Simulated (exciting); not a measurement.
## Electron–core-hole interaction in the F K spectrum of MgF2 (Sellaite)

Wanted: the near-edge spectrum and the bound core excitons at the F K edge of MgF2 (Sellaite). The measurement to meet: F K-edge XANES, fluorescence yield on MgF2 powder, reported in Investigation of per- and polyfluoroalkyl substances (PFAS) in soils and sewage sludges by fluorine K-edge XANES spectroscopy and combustion ion chromatography (pmc:8989862, 2021), with broad white line at 691.5 eV and first feature above at 706.6 eV.

Main program and level: exciting sodium; X-ray absorption, core-level Bethe-Salpeter equation, exchange and statically screened direct term, Tamm-Dancoff, all-electron LAPW+lo PBEsol.

## Step 1: Starting point

Symmetry: P4_2/mnm, No. 136, tetragonal system. The conventional cell has a = 4.625 Å, b = 4.625 Å, c = 3.052 Å, α = 90.00°, β = 90.00°, γ = 90.00°. Nearest to Mg lie 6 F at 1.98 to 2.00 Å. Nearest to F lie 3 Mg at 1.98 to 2.00 Å. Farther neighbours and most contacts between anions are not listed.

As a file:

```
Mg F
1.0
     4.62500    0.00000    0.00000
     0.00000    4.62500    0.00000
     0.00000    0.00000    3.05200
Mg F
2 4
Direct
  0.50000 0.50000 0.50000
  0.00000 0.00000 0.00000
  0.80300 0.19700 0.50000
  0.69700 0.69700 0.00000
  0.19700 0.80300 0.50000
  0.30300 0.30300 0.00000
```

Differences between curves are given as r.m.s. difference over r.m.s. height.

## Step 2: The self-consistent potential

The species files are the program's own, with muffin-tin radii set in the input.

Contents of input.xml:

```
<input>
  <title>MgF2</title>
  <structure speciespath="." autormt="false" epslat="1.0e-5">
    <crystal>
      <basevect>8.7399833248 0.0000000000 0.0000000000</basevect>
      <basevect>0.0000000000 8.7399833248 0.0000000000</basevect>
      <basevect>0.0000000000 0.0000000000 5.7674441313</basevect>
    </crystal>
    <species speciesfile="Mg.xml" rmt="2.106">
      <atom coord="0.5000000000 0.5000000000 0.5000000000"/>
      <atom coord="0.0000000000 0.0000000000 0.0000000000"/>
    </species>
    <species speciesfile="F.xml" rmt="1.527">
      <atom coord="0.8030000000 0.1970000000 0.5000000000"/>
      <atom coord="0.6970000000 0.6970000000 0.0000000000"/>
      <atom coord="0.1970000000 0.8030000000 0.5000000000"/>
      <atom coord="0.3030000000 0.3030000000 0.0000000000"/>
    </species>
  </structure>
  <groundstate do="fromscratch" xctype="GGA_PBE_SOL" ngridk="3 3 5" rgkmax="7" gmaxvr="14" nempty="8" swidth="0.001" maxscl="100" epsengy="1e-5"/>
</input>
```

The run is started by

```sh
> OMP_NUM_THREADS=1 mpirun -n 4 exciting
```

Numbers of over 12 decimals in the logs are rounded to 6 here.

Output:

```text
EXCITING SODIUM started
********************************************************************************
* Ground-state run starting from atomic densities                              *
********************************************************************************
+ Starting initialization                                                      +
[... lattice and species ...]
 Spin treatment                             :    spin-unpolarised
 Number of Bravais lattice symmetries       :      16
[...]
+ Self-consistent loop stopped                                                 +
 STATE.OUT is written
********************************************************************************
* Groundstate module stopped                                                   *
********************************************************************************
 Total time spent (seconds)                 :        54.07
- CAUTION! Warnings have been written in file WARNING.OUT !                    -
| EXCITING SODIUM stopped                                                      =
[key lines of the parts left out:]
Total energy                               :      -798.66490804
Fermi energy                               :         0.10434895
```

The job ended after 56 s (4 MPI ranks of Arm Neoverse V2, shared host).

The warnings file holds hints only, no warning.

The mesh shows a gap of 6.97 eV. Core levels (Dirac, from the valence top):

```csv
atom,level,energy (eV)
Mg,1s1/2,-1247.3
F,1s1/2,-649.4
```

## Step 3: A richer basis for the empty states

Each species file gets more local orbitals, built from u and its energy derivative at 0.15 Ha and u at 0.9 Ha.

input.xml is that of step 2.

Contents of SPECIES.xml, added lines:

```
<lo l="L">  <!-- L = 0, 1, 2 -->
  <wf matchingOrder="0" trialEnergy="0.1500" searchE="false"/>
  <wf matchingOrder="1" trialEnergy="0.1500" searchE="false"/>
  <wf matchingOrder="0" trialEnergy="0.9000" searchE="false"/>
</lo>
```

The run is started by

```sh
> OMP_NUM_THREADS=1 mpirun -n 4 exciting
```

Output:

```text
EXCITING SODIUM started
********************************************************************************
* Ground-state run starting from atomic densities                              *
********************************************************************************
+ Starting initialization                                                      +
[... lattice and species ...]
 Spin treatment                             :    spin-unpolarised
 Number of Bravais lattice symmetries       :      16
[...]
+ Self-consistent loop stopped                                                 +
 STATE.OUT is written
********************************************************************************
* Groundstate module stopped                                                   *
********************************************************************************
 Total time spent (seconds)                 :        48.70
- CAUTION! Warnings have been written in file WARNING.OUT !                    -
| EXCITING SODIUM stopped                                                      =
[key lines of the parts left out:]
Total energy                               :      -798.66747184
Fermi energy                               :         0.10534474
```

Run time: 50 s. Hardware: 4 MPI ranks.

Against the first ground state the total energy moves by -12 meV an atom and the gap by -0.02 eV.

## Step 4: Screening, kernels and BSE for F atom 3

The absorber has nearest neighbours 3 Mg at 1.98 Å (site symmetry m2m).

input.xml, as its differences from that of step 3:

```diff
@@ -19,3 +19,20 @@
   </structure>
-  <groundstate do="fromscratch" xctype="GGA_PBE_SOL" ngridk="3 3 5" rgkmax="7" gmaxvr="14" nempty="8" swidth="0.001" maxscl="100" epsengy="1e-5"/>
+  <groundstate do="skip" xctype="GGA_PBE_SOL" ngridk="3 3 5" rgkmax="7" gmaxvr="14" nempty="8" swidth="0.001" maxscl="100" epsengy="1e-5"/>
+  <xs xstype="BSE" ngridk="3 3 5" ngridq="3 3 5" vkloff="0.097 0.273 0.493" rgkmax="7" nempty="28" gqmax="3" lmaxapwwf="5" lmaxemat="2" broad="0.01654" tevout="true">
+    <energywindow intv="23.674 25.291" points="439"/>
+    <screening screentype="full" nempty="49"/>
+    <BSE xas="true" xasspecies="2" xasatom="1" xasedge="K" bsetype="singlet" nstlxas="1 24"/>
+    <qpointset>
+      <qpoint>0 0 0</qpoint>
+    </qpointset>
+    <plan>
+      <doonly task="xsgeneigvec"/>
+      <doonly task="writepmatxs"/>
+      <doonly task="scrgeneigvec"/>
+      <doonly task="scrwritepmat"/>
+      <doonly task="screen"/>
+      <doonly task="scrcoulint"/>
+      <doonly task="exccoulint"/>
+    </plan>
+  </xs>
 </input>
```

Contents of input.xml for the last start (plan only):

```
  <plan>
    <doonly task="bse"/>
  </plan>
```

The run is started by

```sh
> OMP_NUM_THREADS=1 mpirun -n 4 exciting
> OMP_NUM_THREADS=4 exciting
```

Output:

```text
| EXCITING SODIUM started for task xsgeneigvec ( 301)                          =
One-shot GS runs for BSE calculations
One-shot GS runs for k+qmt/2 grids
Info(xsgeneigvec): Generating eigenvectors for Q-point      1
Info(xsgeneigvec): Generation of eigenvectors finished
| EXCITING SODIUM started for task writepmatxs ( 320)                          =
Info(writepmatxs): Momentum matrix elements finished
| EXCITING SODIUM started for task scrgeneigvec ( 401)                         =
One-shot GS runs for BSE calculations
One-shot GS runs for k+qmt/2 grids
[...]
Info(setup_bse_block): Setting up RR part of hamiltonian
Info(setup_bse_block): Singlet spin state
Info(bse): Diagonalizing RR Hamiltonian (TDA)
Info(bse): Invoking Lapack routine ZHEEVR
      2160 eigen solutions found in the interval:
         i1=       1 i2=    2160
Info(bse): Writing excition energies and oscillator strengths to text file.
Info(makespectrum_dist): Making spectrum using formula for coupling with time reversed AR basis.
Info(makespectrum_dist): Using formalism for vanishing momentum transfer.
Info(writederived): Writing quantities derived from the macroscopic dielectric function.
Info(bselauncher): Spectrum finished for iqmt=  1
Info(bselauncher): All done for BSE type singlet
```

The job ended after 8.7 min (4 MPI ranks).

Wall time by task: xsgeneigvec 12 s, writepmatxs 5 s, scrgeneigvec 12 s, scrwritepmat 3.9 s, screen 2.3 min, scrcoulint 2.5 min, exccoulint 3.2 min, bse 4.6 s.

The F K spectrum of F atom 3 (energy from the Kohn–Sham onset, core level to the lowest empty state found on the meshes used, 656.19 eV; the ground-state mesh sets it, and the shifted mesh has its lowest transition 0.41 eV above it; Im ε scaled to the maximum of the singlet run; cut below the end of the band set):

| E (eV) | isotropic | ε ⊥ c | ε ∥ c |
| --- | --- | --- | --- |
| -4.5 | 0.02 | 0.02 | 0.03 |
| -4.0 | 0.03 | 0.03 | 0.03 |
| -3.5 | 0.04 | 0.04 | 0.04 |
| -3.0 | 0.05 | 0.05 | 0.06 |
| -2.5 | 0.07 | 0.06 | 0.08 |
| -2.0 | 0.10 | 0.09 | 0.12 |
| -1.5 | 0.17 | 0.15 | 0.21 |
| -1.0 | 0.36 | 0.31 | 0.46 |
| -0.5 | 0.70 | 0.68 | 0.75 |
| 0.0 | 0.96 | 0.85 | 1.20 |
| 0.5 | 0.96 | 0.79 | 1.30 |
| 1.0 | 0.85 | 0.83 | 0.89 |
| 1.5 | 0.89 | 0.90 | 0.88 |
| 2.0 | 0.79 | 0.76 | 0.85 |
| 2.5 | 0.78 | 0.71 | 0.90 |
| 3.0 | 0.69 | 0.68 | 0.72 |
| 3.5 | 0.63 | 0.69 | 0.50 |
| 4.0 | 0.57 | 0.63 | 0.46 |
| 4.5 | 0.56 | 0.62 | 0.46 |
| 5.0 | 0.55 | 0.64 | 0.37 |
| 5.5 | 0.46 | 0.56 | 0.26 |
| 6.0 | 0.36 | 0.43 | 0.24 |
| 6.5 | 0.28 | 0.30 | 0.22 |
| 7.0 | 0.22 | 0.23 | 0.19 |
| 7.5 | 0.19 | 0.20 | 0.17 |
| 8.0 | 0.18 | 0.19 | 0.16 |
| 8.5 | 0.19 | 0.21 | 0.16 |
| 9.0 | 0.15 | 0.16 | 0.15 |
| 9.5 | 0.13 | 0.12 | 0.14 |
| 10.0 | 0.12 | 0.11 | 0.13 |
| 10.5 | 0.11 | 0.09 | 0.16 |
| 11.0 | 0.14 | 0.08 | 0.24 |
| 11.5 | 0.14 | 0.08 | 0.25 |
| 12.0 | 0.12 | 0.08 | 0.21 |
| 12.5 | 0.11 | 0.09 | 0.16 |
| 13.0 | 0.10 | 0.09 | 0.12 |
| 13.5 | 0.10 | 0.10 | 0.09 |
| 14.0 | 0.12 | 0.13 | 0.09 |
| 14.5 | 0.15 | 0.16 | 0.11 |
| 15.0 | 0.17 | 0.19 | 0.14 |
| 15.5 | 0.20 | 0.21 | 0.17 |
| 16.0 | 0.23 | 0.23 | 0.23 |
| 16.5 | 0.24 | 0.23 | 0.27 |
| 17.0 | 0.19 | 0.18 | 0.21 |
| 17.5 | 0.17 | 0.15 | 0.20 |
| 18.0 | 0.16 | 0.15 | 0.19 |
| 18.5 | 0.16 | 0.16 | 0.17 |

Maxima (height): 0.3 eV (1.00), 1.3 eV (0.92), 4.7 eV (0.58), 8.4 eV (0.19) and 16.4 eV (0.25).

The Hamiltonian has 2160 rows. The lowest groups of eigenvalues and the brightest ones, on the scale above (the program counts from the shifted mesh's onset, 0.41 eV higher). Core spinors bring spin-forbidden partners, so dark means forbidden by spin or by symmetry, and the shifted mesh splits states that symmetry would keep together:

```
energy (eV)  states within 10 meV  relative strength
     -2.009                     2              0.002
     -0.779                     2               0.44
     -0.651                     2               0.38
     -0.333                     2               0.83
     -0.190                     2               0.49
     -0.132                     1               dark
     -0.122                     1               1.00
      0.157                     2               0.78
      0.332                     2               0.73
      0.433                     2               0.91
      1.251                     2               0.71
      1.443                     2               0.63
```

## Step 5: Independent particles

input.xml, as its differences from that of step 4:

```diff
@@ -23,3 +23,3 @@
     <screening screentype="full" nempty="49"/>
-    <BSE xas="true" xasspecies="2" xasatom="1" xasedge="K" bsetype="singlet" nstlxas="1 24"/>
+    <BSE xas="true" xasspecies="2" xasatom="1" xasedge="K" bsetype="IP" nstlxas="1 24"/>
     <qpointset>
@@ -28,9 +28,3 @@
     <plan>
-      <doonly task="xsgeneigvec"/>
-      <doonly task="writepmatxs"/>
-      <doonly task="scrgeneigvec"/>
-      <doonly task="scrwritepmat"/>
-      <doonly task="screen"/>
-      <doonly task="scrcoulint"/>
-      <doonly task="exccoulint"/>
+      <doonly task="bse"/>
     </plan>
```

The run is started by

```sh
> OMP_NUM_THREADS=4 exciting
```

Output:

```text
| EXCITING SODIUM started for task bse ( 445)                                  =
Info(bselauncher): Init time:    0.333368
Info(bselauncher): Setting up and diagonalizing BSE Hamiltonian.
Info(bselauncher): Using momentum transfer vectors from list :   1 to  1
Info(bselauncher): Distributing qmt-points over   1 processes.
Info(bselauncher): BSE type: IP
Info(bselauncher): Momentum transfer list index: iqmt=  1
Info(bselauncher): Momentum transfer: vqmtl=   0.000   0.000   0.000
Info(bse): Inspecting occupations...
Info(setranges_modxs): Number of non-reduced k-points:       45
[...]
highest unoccupied state:  48
  Opening gap with a scissor of:      0.000/H      0.000/eV
Info(select_transitions): Number of participating transitions:    2160
Info(bse): Selecting transitions...
Info(bse):bsegap (eV):   656.604334
Info(bse): IP requested, nothing much to do
Info(bse): Writing excition energies and oscillator strengths to text file.
Info(makespectrum_dist): Making spectrum using formula for coupling with time reversed AR basis.
Info(makespectrum_dist): Using formalism for vanishing momentum transfer.
Info(writederived): Writing quantities derived from the macroscopic dielectric function.
Info(bselauncher): Spectrum finished for iqmt=  1
Info(bselauncher): All done for BSE type IP
```

Wall time 1.5 s (4 threads).

Maxima (height): 5.3 eV (0.42), 8.7 eV (0.86), 10.6 eV (0.57) and 14.7 eV (0.23). Against the singlet run the r.m.s. difference is 97 %. Moving the earlier curve by +6.5 eV leaves 34 %. The highest maximum lies at 8.7 eV (0.86), against 0.3 eV (1.00).

## Step 6: Exchange alone

input.xml, as its differences from that of step 5:

```diff
@@ -23,3 +23,3 @@
     <screening screentype="full" nempty="49"/>
-    <BSE xas="true" xasspecies="2" xasatom="1" xasedge="K" bsetype="IP" nstlxas="1 24"/>
+    <BSE xas="true" xasspecies="2" xasatom="1" xasedge="K" bsetype="RPA" nstlxas="1 24"/>
     <qpointset>
```

The run is started by

```sh
> OMP_NUM_THREADS=4 exciting
```

Output:

```text
| EXCITING SODIUM started for task bse ( 445)                                  =
Info(bselauncher): Init time:    0.335305
Info(bselauncher): Setting up and diagonalizing BSE Hamiltonian.
Info(bselauncher): Using momentum transfer vectors from list :   1 to  1
Info(bselauncher): Distributing qmt-points over   1 processes.
Info(bselauncher): BSE type: RPA
Info(bselauncher): Momentum transfer list index: iqmt=  1
Info(bselauncher): Momentum transfer: vqmtl=   0.000   0.000   0.000
Info(bse): Inspecting occupations...
Info(setranges_modxs): Number of non-reduced k-points:       45
[...]
Info(setup_bse_block): Setting up RR part of hamiltonian
Info(setup_bse_block): Using RPA approximation
Info(bse): Diagonalizing RR Hamiltonian (TDA)
Info(bse): Invoking Lapack routine ZHEEVR
      2160 eigen solutions found in the interval:
         i1=       1 i2=    2160
Info(bse): Writing excition energies and oscillator strengths to text file.
Info(makespectrum_dist): Making spectrum using formula for coupling with time reversed AR basis.
Info(makespectrum_dist): Using formalism for vanishing momentum transfer.
Info(writederived): Writing quantities derived from the macroscopic dielectric function.
Info(bselauncher): Spectrum finished for iqmt=  1
Info(bselauncher): All done for BSE type RPA
```

Run time: 6 s. Hardware: 4 threads.

Maxima (height): 5.3 eV (0.41), 8.7 eV (0.85), 10.6 eV (0.58) and 14.7 eV (0.24). The spectrum differs from the independent-particle run by 2 % r.m.s.

## Step 7: Direct term alone

input.xml, as its differences from that of step 6:

```diff
@@ -23,3 +23,3 @@
     <screening screentype="full" nempty="49"/>
-    <BSE xas="true" xasspecies="2" xasatom="1" xasedge="K" bsetype="RPA" nstlxas="1 24"/>
+    <BSE xas="true" xasspecies="2" xasatom="1" xasedge="K" bsetype="triplet" nstlxas="1 24"/>
     <qpointset>
```

The run is started by

```sh
> OMP_NUM_THREADS=4 exciting
```

Output:

```text
| EXCITING SODIUM started for task bse ( 445)                                  =
Info(bselauncher): Init time:    0.336711
Info(bselauncher): Setting up and diagonalizing BSE Hamiltonian.
Info(bselauncher): Using momentum transfer vectors from list :   1 to  1
Info(bselauncher): Distributing qmt-points over   1 processes.
Info(bselauncher): BSE type: triplet
Info(bselauncher): Momentum transfer list index: iqmt=  1
Info(bselauncher): Momentum transfer: vqmtl=   0.000   0.000   0.000
Info(bse): Inspecting occupations...
[...]
Info(setup_bse_block): Setting up RR part of hamiltonian
Info(setup_bse_block): Triplet spin state
Info(bse): Diagonalizing RR Hamiltonian (TDA)
Info(bse): Invoking Lapack routine ZHEEVR
      2160 eigen solutions found in the interval:
         i1=       1 i2=    2160
Info(bse): Writing excition energies and oscillator strengths to text file.
Info(makespectrum_dist): Making spectrum using formula for coupling with time reversed AR basis.
Info(makespectrum_dist): Using formalism for vanishing momentum transfer.
Info(writederived): Writing quantities derived from the macroscopic dielectric function.
Info(bselauncher): Spectrum finished for iqmt=  1
Info(bselauncher): All done for BSE type triplet
```

The job ended after 6 s (4 threads).

Maxima (height): 0.2 eV (1.03), 1.3 eV (0.93), 4.7 eV (0.57), 8.4 eV (0.19) and 16.4 eV (0.25). The spectrum differs from the singlet run by 3 % r.m.s.

## Step 8: Broadening

Changed against the first singlet run: half width (eV) from 0.45 to 1.35.

input.xml, as its differences from that of step 7:

```diff
@@ -20,6 +20,6 @@
   <groundstate do="skip" xctype="GGA_PBE_SOL" ngridk="3 3 5" rgkmax="7" gmaxvr="14" nempty="8" swidth="0.001" maxscl="100" epsengy="1e-5"/>
-  <xs xstype="BSE" ngridk="3 3 5" ngridq="3 3 5" vkloff="0.097 0.273 0.493" rgkmax="7" nempty="28" gqmax="3" lmaxapwwf="5" lmaxemat="2" broad="0.01654" tevout="true">
+  <xs xstype="BSE" ngridk="3 3 5" ngridq="3 3 5" vkloff="0.097 0.273 0.493" rgkmax="7" nempty="28" gqmax="3" lmaxapwwf="5" lmaxemat="2" broad="0.04961" tevout="true">
     <energywindow intv="23.674 25.291" points="439"/>
     <screening screentype="full" nempty="49"/>
-    <BSE xas="true" xasspecies="2" xasatom="1" xasedge="K" bsetype="triplet" nstlxas="1 24"/>
+    <BSE xas="true" xasspecies="2" xasatom="1" xasedge="K" bsetype="singlet" nstlxas="1 24"/>
     <qpointset>
```

The run is started by

```sh
> OMP_NUM_THREADS=4 exciting
```

Output:

```text
| EXCITING SODIUM started for task bse ( 445)                                  =
Info(bselauncher): Init time:    0.334681
Info(bselauncher): Setting up and diagonalizing BSE Hamiltonian.
Info(bselauncher): Using momentum transfer vectors from list :   1 to  1
Info(bselauncher): Distributing qmt-points over   1 processes.
Info(bselauncher): BSE type: singlet
Info(bselauncher): Momentum transfer list index: iqmt=  1
Info(bselauncher): Momentum transfer: vqmtl=   0.000   0.000   0.000
Info(bse): Inspecting occupations...
[...]
Info(setup_bse_block): Setting up RR part of hamiltonian
Info(setup_bse_block): Singlet spin state
Info(bse): Diagonalizing RR Hamiltonian (TDA)
Info(bse): Invoking Lapack routine ZHEEVR
      2160 eigen solutions found in the interval:
         i1=       1 i2=    2160
Info(bse): Writing excition energies and oscillator strengths to text file.
Info(makespectrum_dist): Making spectrum using formula for coupling with time reversed AR basis.
Info(makespectrum_dist): Using formalism for vanishing momentum transfer.
Info(writederived): Writing quantities derived from the macroscopic dielectric function.
Info(bselauncher): Spectrum finished for iqmt=  1
Info(bselauncher): All done for BSE type singlet
```

The job ended after 6 s (4 threads).

Against the singlet run the r.m.s. difference is 23 %. The highest maximum lies at 1.1 eV (0.69), against 0.3 eV (1.00). Only the width of each line changes; the area stays. A table step wider than the lines misses their tops.

| E (eV) | first run | this run |
| --- | --- | --- |
| -10.0 | 0.01 | 0.02 |
| -9.0 | 0.01 | 0.02 |
| -8.0 | 0.01 | 0.03 |
| -7.0 | 0.01 | 0.04 |
| -6.0 | 0.02 | 0.04 |
| -5.0 | 0.02 | 0.06 |
| -4.0 | 0.03 | 0.08 |
| -3.0 | 0.05 | 0.13 |
| -2.0 | 0.10 | 0.22 |
| -1.0 | 0.36 | 0.41 |
| 0.0 | 0.96 | 0.62 |
| 1.0 | 0.85 | 0.69 |
| 2.0 | 0.79 | 0.67 |
| 3.0 | 0.69 | 0.60 |
| 4.0 | 0.57 | 0.53 |
| 5.0 | 0.55 | 0.46 |
| 6.0 | 0.36 | 0.36 |
| 7.0 | 0.22 | 0.27 |
| 8.0 | 0.18 | 0.22 |
| 9.0 | 0.15 | 0.18 |
| 10.0 | 0.12 | 0.15 |
| 11.0 | 0.14 | 0.15 |
| 12.0 | 0.12 | 0.14 |
| 13.0 | 0.10 | 0.13 |
| 14.0 | 0.12 | 0.14 |
| 15.0 | 0.17 | 0.16 |
| 16.0 | 0.23 | 0.18 |
| 17.0 | 0.19 | 0.17 |
| 18.0 | 0.16 | 0.16 |

(Continued in part 2 of 2.)

[Banner, clock and machine lines of the logs are left out without a mark of their own.]

[Logs are printed without paths, hosts, clocks, repeated set-up lines and the standing remarks that a program may print on its own settings, such as how far it seeks lower states.]

[Hosts, paths, dates, database ids (printed as entryN), source tags and the programs' standing remarks are cut or masked in the printed files.]
